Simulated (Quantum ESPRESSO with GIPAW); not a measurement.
**Solid-state NMR of Al2O3 by GIPAW**

Aim: the magnetic shielding of every site in Al2O3.

Program: Quantum ESPRESSO with GIPAW 8.0dev (patched build). Level of theory: DFT, PBEsol, plane-wave PAW (pslibrary 1.0.0 recipes), scalar-relativistic, GIPAW; a patched development version of the program. Results are calculated unless marked as measured.

## 1. The starting structure

Symmetry: R3m, No. 160, trigonal system. Conventional cell: a = 3.002 Å, b = 3.002 Å, c = 17.300 Å, α = 90.00°, β = 90.00°, γ = 120.00°. Nearest to Al lie 5 O at 1.73 to 1.96 Å. Nearest to Al lie 6 O at 1.96 to 1.98 Å. O has 4 Al at 1.96 Å nearest. O has 4 Al at 1.92 to 1.98 Å nearest. Nearest to O lie 3 Al at 1.73 Å. Farther neighbours and most contacts between anions are not listed.

The cell is a computed entry of the Materials Project; it need not be the form that is stable at ambient conditions.

A relaxation of the atoms beforehand (Quantum ESPRESSO with GIPAW) moved none by more than 0.003 Å.

## 2. Self-consistent run

First the ground state. The response equations take the occupied wavefunctions as exact, so conv_thr is set much tighter than for an energy. No empty states are asked for: the response is solved without them. The mesh has a spacing of 0.35 Å⁻¹ at most. The PAW files were made with ld1.x from the pslibrary 1.0.0 recipes, with GIPAW reconstruction switched on.

Input file scf.in:

```
&control
  calculation = 'scf'
  prefix = 'x'
  outdir = './tmp/'
  pseudo_dir = './'
/
&system
  ibrav = 0
  nat = 5
  ntyp = 2
  ecutwfc = 55
  ecutrho = 330
  nbnd = 12
/
&electrons
  conv_thr = 1.0d-10
  mixing_beta = 0.7
  electron_maxstep = 100
/
ATOMIC_SPECIES
  Al 26.982 Al.pbesol-n-kjpaw_psl.1.0.0-gipaw.UPF
  O 15.999 O.pbesol-n-kjpaw_psl.1.0.0-gipaw.UPF
CELL_PARAMETERS angstrom
  1.50084325 0.86651225 5.76671378
  -1.50084325 0.86651225 5.76671378
  0.00000000 -1.73302451 5.76671378
ATOMIC_POSITIONS crystal
  Al 0.30672578 0.30672578 0.30672578
  Al 0.80702428 0.80702428 0.80702428
  O 0.19362584 0.19362584 0.19362584
  O 0.41781943 0.41781943 0.41781943
  O 0.97180365 0.97180365 0.97180365
K_POINTS automatic
  7 7 7 0 0 0
```

Launch:

```bash
> mpirun -np 4 pw.x -nk 4 -in scf.in > scf.out
```

The log of the run:

```text
using ibrav=0 with symmetry is DISCOURAGED, use correct ibrav instead

     bravais-lattice index     =            0
     lattice parameter (alat)  =      11.3790  a.u.
     unit-cell volume          =     303.6591 (a.u.)^3
     number of atoms/cell      =            5
     number of atomic types    =            2
     number of electrons       =        24.00
     number of Kohn-Sham states=           12
     kinetic-energy cutoff     =      55.0000  Ry
     charge density cutoff     =     330.0000  Ry
     scf convergence threshold =      1.0E-10
     mixing beta               =       0.7000
     number of iterations used =            8  plain     mixing
     Exchange-correlation= SLA-PW-PSX-PSC
                           (   1   4  10   8   0   0   0)
[...]
Al                3.00    26.98200     Al( 1.00)
     O                 6.00    15.99900     O ( 1.00)

      6 Sym. Ops. (no inversion) found
[...]
number of k points=    44
[...]
Dense  grid:    30795 G-vectors     FFT dimensions: (  72,  72,  72)

     Smooth grid:    16761 G-vectors     FFT dimensions: (  54,  54,  54)

     Check: negative core charge=   -0.000002

     Initial potential from superposition of free atoms

     starting charge      23.9956, renormalised to      24.0000
     Starting wfcs are   20 randomized atomic wfcs

     Self-consistent Calculation

     iteration #  1     ecut=    55.00 Ry     beta= 0.70
     Davidson diagonalization with overlap
     ethr =  1.00E-02,  avg # of iterations =  1.0

     total energy              =    -200.37301376 Ry
     estimated scf accuracy    <       1.28988921 Ry

     iteration #  2     ecut=    55.00 Ry     beta= 0.70
     Davidson diagonalization with overlap
     ethr =  5.37E-03,  avg # of iterations =  4.0

     total energy              =    -201.12796706 Ry
     estimated scf accuracy    <       0.23143447 Ry

     iteration #  3     ecut=    55.00 Ry     beta= 0.70
     Davidson diagonalization with overlap
     ethr =  9.64E-04,  avg # of iterations =  3.8

     total energy              =    -201.10357707 Ry
     estimated scf accuracy    <       0.15503294 Ry

[...]
total energy              =    -201.17611068 Ry
[...]
iteration # 34     ecut=    55.00 Ry     beta= 0.70
     Davidson diagonalization with overlap
     ethr =  4.66E-13,  avg # of iterations =  1.1

     total energy              =    -201.17611068 Ry
     estimated scf accuracy    <          1.0E-10 Ry

     iteration # 35     ecut=    55.00 Ry     beta= 0.70
     Davidson diagonalization with overlap
     ethr =  4.17E-13,  avg # of iterations =  3.5

     End of self-consistent calculation
     [one-electron energies left out]

!    total energy              =    -201.17611068 Ry
     total all-electron energy =     -1420.118460 Ry
     estimated scf accuracy    <          4.7E-13 Ry

     The total energy is the sum of the following terms:
     one-electron contribution =     -20.32320899 Ry
     hartree contribution      =      27.92108601 Ry
     xc contribution           =     -27.95234188 Ry
     ewald contribution        =     -85.92077361 Ry
     one-center paw contrib.   =     -94.90087221 Ry

     convergence has been achieved in  35 iterations
[...]
JOB DONE.
```

The job ended after 1.9 min (4 MPI ranks of Arm Neoverse V1, shared host; peak memory 0.61 GiB).

It converged in 35 cycles to an estimated accuracy of 5e-13 Ry, on 44 irreducible k-points.

## 3. Magnetic response

A uniform field breaks periodicity, so gipaw.x applies it as a wave of small q and takes the limit. It solves for the first-order states, builds the induced current and gets the field at each nucleus by Biot–Savart; the PAW spheres add what the smooth waves miss near the nuclei. pawproj makes the reconstruction use the PAW data sets' own projectors.

Input file nmr.in:

```
&inputgipaw
  job = 'nmr'
  prefix = 'x'
  tmp_dir = './tmp/'
  restart_mode = 'from_scratch'
  verbosity = 'low'
  q_gipaw = 0.01
  spline_ps = .true.
  conv_threshold = 1.0d-11
  use_nmr_macroscopic_shape = .false.
  pawproj(1) = .true.
  pawproj(2) = .true.
/
```

Launch:

```bash
> mpirun -np 4 gipaw.x -in nmr.in > nmr.out
```

The log of the run:

```text
[banner, memory and clock lines left out]
[a note of our patched build left out]

     Parallelizing q-star over 1 images

     IMPORTANT: XC functional enforced from input :
     Exchange-correlation= PBESOL
                           (   1   4  10   8   0   0   0)
     Any further DFT definition will be discarded
     Please, verify this is what you really want

     Check: negative core charge=   -0.000002
[...]
WARNING: some symmetry operations do not permute x, y and z, so the susceptibility and the shape term are
     wrong: all shieldings move alike (in wurtzite BN nosym gave 13 and 6 ppm more at 3 and 6 points an axis).
     Run pw.x with nosym, and raise the mesh until the susceptibility stays

     alpha_pv=     39.6242 eV

     spline_ps is .false., expect some extrapolation errors

     q-space interpolation up to    66.00 Rydberg

     GIPAW job: nmr
     NMR macroscopic correction: no
[...]
Computing the magnetic susceptibility     isolve=0    ethr=  0.1000E-10
     Starting from scratch
     k-point #    1 of    44      pool #  1    cpu time:       0.9
[...]
End of magnetic susceptibility calculation

     f-sum rule (1st term):
           -22.5498          0.0000          0.0000
            -0.0000        -22.5498         -0.0000
            -0.0000         -0.0000        -22.5243

     f-sum rule (2nd term):
            -0.4904         -0.0000          0.0000
            -0.0000         -0.4904         -0.0000
             0.0000         -0.0000         -0.5143

     f-sum rule (should be   -23.0373):
           -23.0401          0.0000          0.0000
            -0.0000        -23.0401         -0.0000
            -0.0000         -0.0000        -23.0386

[... susceptibilities left out ...]
     Contributions to the NMR chemical shifts: -------------------------------

     Macroscopic shape contribution in ppm:                    0.00
             0.0000          0.0000          0.0000
             0.0000          0.0000          0.0000
             0.0000          0.0000          0.0000

     Core contribution in ppm:

     Atom  1  Al  pos: ( -0.000000 -0.000000  0.881243)  core sigma:         765.91
     Atom  2  Al  pos: (  0.000000 -0.000000  2.318634)  core sigma:         765.91
     Atom  3  O   pos: ( -0.000000 -0.000000  0.556300)  core sigma:         270.50
     Atom  4  O   pos: (  0.000000 -0.000000  1.200423)  core sigma:         270.50
     Atom  5  O   pos: (  0.000000 -0.000000  2.792056)  core sigma:         270.50

     Bare contribution in ppm:

     Atom  1  Al  pos: ( -0.000000 -0.000000  0.881243)  bare sigma:         -21.07
[...]
Atom  2  Al  pos: (  0.000000 -0.000000  2.318634)  bare sigma:         -19.30
[...]
Atom  3  O   pos: ( -0.000000 -0.000000  0.556300)  bare sigma:          32.31
[...]
Atom  4  O   pos: (  0.000000 -0.000000  1.200423)  bare sigma:          31.76
[...]
Atom  5  O   pos: (  0.000000 -0.000000  2.792056)  bare sigma:          46.23
[...]
Diamagnetic contribution in ppm:

     Atom  1  Al  pos: ( -0.000000 -0.000000  0.881243)  dia sigma:           2.52
[...]
Atom  2  Al  pos: (  0.000000 -0.000000  2.318634)  dia sigma:           1.98
[...]
Atom  3  O   pos: ( -0.000000 -0.000000  0.556300)  dia sigma:          17.92
[...]
Atom  4  O   pos: (  0.000000 -0.000000  1.200423)  dia sigma:          17.87
[...]
Atom  5  O   pos: (  0.000000 -0.000000  2.792056)  dia sigma:          18.65
[...]
Paramagnetic contribution in ppm:

     Atom  1  Al  pos: ( -0.000000 -0.000000  0.881243)  para sigma:        -248.87
[...]
Atom  2  Al  pos: (  0.000000 -0.000000  2.318634)  para sigma:        -212.79
[...]
Atom  3  O   pos: ( -0.000000 -0.000000  0.556300)  para sigma:          10.70
[...]
Atom  4  O   pos: (  0.000000 -0.000000  1.200423)  para sigma:          10.74
[...]
Atom  5  O   pos: (  0.000000 -0.000000  2.792056)  para sigma:          36.75
[...]
Paramagnetic US occ-occ contribution in ppm:

     Atom  1  Al  pos: ( -0.000000 -0.000000  0.881243)  para_oo sigma:          -1.63
[...]
Atom  2  Al  pos: (  0.000000 -0.000000  2.318634)  para_oo sigma:          -0.62
[...]
Atom  3  O   pos: ( -0.000000 -0.000000  0.556300)  para_oo sigma:          -0.82
[...]
Atom  4  O   pos: (  0.000000 -0.000000  1.200423)  para_oo sigma:          -0.82
[...]
Atom  5  O   pos: (  0.000000 -0.000000  2.792056)  para_oo sigma:          -1.02
[...]
Paramagnetic US L_R Q_R contribution in ppm:

     Atom  1  Al  pos: ( -0.000000 -0.000000  0.881243)  para_lq sigma:          -1.27
[...]
Atom  2  Al  pos: (  0.000000 -0.000000  2.318634)  para_lq sigma:          -0.04
[...]
Atom  3  O   pos: ( -0.000000 -0.000000  0.556300)  para_lq sigma:        -207.16
[...]
Atom  4  O   pos: (  0.000000 -0.000000  1.200423)  para_lq sigma:        -208.19
[...]
Atom  5  O   pos: (  0.000000 -0.000000  2.792056)  para_lq sigma:        -203.84
[...]
Total NMR chemical shifts in ppm: ---------------------------------------
     (adopting the Simpson convention for anisotropy and asymmetry)-----------

     Atom  1  Al  pos: ( -0.000000 -0.000000  0.881243)  Total sigma:         495.59
           527.0448          0.0000         -0.0000
             0.0000        527.0448         -0.0000
             0.0000         -0.0000        432.6910

     Al      1    anisotropy:    -94.35    eta:    0.0000
[...]
Atom  2  Al  pos: (  0.000000 -0.000000  2.318634)  Total sigma:         535.15
           536.2783         -0.0000         -0.0000
             0.0000        536.2783         -0.0000
             0.0000         -0.0000        532.8855

     Al      2    anisotropy:     -3.39    eta:    0.0000
[...]
Atom  3  O   pos: ( -0.000000 -0.000000  0.556300)  Total sigma:         123.45
           119.7260         -0.0000         -0.0000
             0.0000        119.7260         -0.0000
             0.0000         -0.0000        130.9104

     O       3    anisotropy:     11.18    eta:    0.0000
[...]
Atom  4  O   pos: (  0.000000 -0.000000  1.200423)  Total sigma:         121.86
           126.5373         -0.0000         -0.0000
             0.0000        126.5373         -0.0000
            -0.0000         -0.0000        112.5022

     O       4    anisotropy:    -14.04    eta:    0.0000
[...]
Atom  5  O   pos: (  0.000000 -0.000000  2.792056)  Total sigma:         167.28
           169.7886         -0.0000          0.0000
             0.0000        169.7886         -0.0000
             0.0000         -0.0000        162.2699

     O       5    anisotropy:     -7.52    eta:    0.0000
[...]
```

It took 9.8 min on 4 MPI ranks; peak memory 0.49 GiB; 39 min of CPU time.

The f-sum rule is met to 0.0028 of 23.0 (0.01 %). Converged shieldings require that this miss be small, but a small miss does not prove them. gipaw.x warns that with these symmetry operations the susceptibility and the shape term are unreliable; the other terms are not touched.

From the symmetric part of each tensor, with principal values σ11 ≤ σ22 ≤ σ33: σ_iso is their mean, the span is σ33 − σ11 and the skew 3(σ_iso − σ22)/span. (gipaw.x prints an anisotropy in another convention.)

| site | atom no. | atoms in cell | σ_iso (ppm) | span (ppm) | skew |
| --- | --- | --- | --- | --- | --- |
| Al(1) | 1 | 1 | 495.6 | 94.4 | -1.00 |
| Al(2) | 2 | 1 | 535.1 | 3.4 | -1.00 |
| O(1) | 3 | 1 | 123.5 | 11.2 | 1.00 |
| O(2) | 4 | 1 | 121.9 | 14.0 | -1.00 |
| O(3) | 5 | 1 | 167.3 | 7.5 | -1.00 |

The macroscopic shape term is switched off. For a spherical sample the valence susceptibility of this run would add about 9 ppm to every site, a rough estimate, since the susceptibility converges slowly and lacks part of the PAW terms, above all in hexagonal and trigonal cells. Differences within the crystal don't depend on it, but shieldings of different compounds can't be compared to better than a few ppm without it.

An axis of order three or more runs through Al(1), Al(2), O(1), O(2) and O(3), so two principal values coincide and the skew is ±1. In this run the largest span is that of Al(1) (site symmetry 3m), with principal values 432.7, 527.0 and 527.0 ppm.

How the isotropic values are made up (ppm). The core part is that of the free atom's core; bare is the current of the smooth valence states; the last two are what the PAW spheres add to the diamagnetic and the paramagnetic current:

| site | core | bare | reconstruction, dia | reconstruction, para |
| --- | --- | --- | --- | --- |
| Al(1) | 765.9 | -21.1 | 2.5 | -251.8 |
| Al(2) | 765.9 | -19.3 | 2.0 | -213.4 |
| O(1) | 270.5 | 32.3 | 17.9 | -197.3 |
| O(2) | 270.5 | 31.8 | 17.9 | -198.3 |
| O(3) | 270.5 | 46.2 | 18.7 | -168.1 |

27Al and 17O also have a quadrupolar coupling here. It is not given: on PAW files the efg job of this gipaw.x leaves out the augmentation charge of neighbouring atoms and can miss by tens of per cent.

## 4. NMR parameters by site

Covalently bonded atoms count as neighbours within 1.18 times the sum of their radii. Otherwise a cation's neighbours lie within 1.2 times its shortest bond (1.3 for large cations, each anion's radius taken off where they differ), and an anion's are the cations that count it.

| site | atom no. | atoms in cell | surroundings | bonds (Å) | σ_iso (ppm) |
| --- | --- | --- | --- | --- | --- |
| Al(1) | 1 | 1 | AlO5 | 1.73 to 1.96 | 495.6 |
| Al(2) | 2 | 1 | AlO6 | 1.96 to 1.98 | 535.1 |
| O(1) | 3 | 1 | bound to Al4 | 1.96 to 1.96 | 123.5 |
| O(2) | 4 | 1 | bound to Al4 | 1.92 to 1.98 | 121.9 |
| O(3) | 5 | 1 | bound to Al3 | 1.733 | 167.3 |

By surroundings the Al shieldings are 5-coordinate: 495.6; 6-coordinate: 535.1 ppm. By surroundings the O shieldings are 4-coordinate: 121.9 to 123.5; 3-coordinate: 167.3 ppm.

## 5. Results

| Item | Value |
| --- | --- |
| 27Al shielding without shape term | 495.6, 535.1 ppm |
| 17O shielding without shape term | 121.9, 123.5, 167.3 ppm |

In words: 27Al has 2 sites, in the ratio 1:1: Al(1) (AlO5) at a shielding of 495.6 and Al(2) (AlO6) at a shielding of 535.1 ppm, shape term left out. A shift needs a reference, δ = σ_ref − σ, fixed on measured compounds; for 27Al of this kind at this level too few were at hand, or they scattered too widely about a line, so none is given. No sound run at another cutoff or mesh is at hand, so convergence rests on the f-sum rule and on experience with these files. This build of gipaw.x prints that it is not audited and that its numbers are no references by themselves. It also reports spline_ps as false although the input sets it; why was not traced. pw.x warned of eigenvalues not converged in some cycles of 3 ground-state runs, which then met the threshold.

[Banner, clock, file and message-heading lines were taken out of the pw.x and gipaw.x logs.]

[Logs are printed without paths, hosts, clocks, repeated set-up lines and the standing remarks that a program may print on its own settings, such as how far it seeks lower states.]

[Hosts, paths, dates, database ids (printed as entryN), source tags and the programs' standing remarks are cut or masked in the printed files.]

[Where no reference line passes its bar on scatter, no shift is given, so a measured shift of this compound may stand uncompared.]
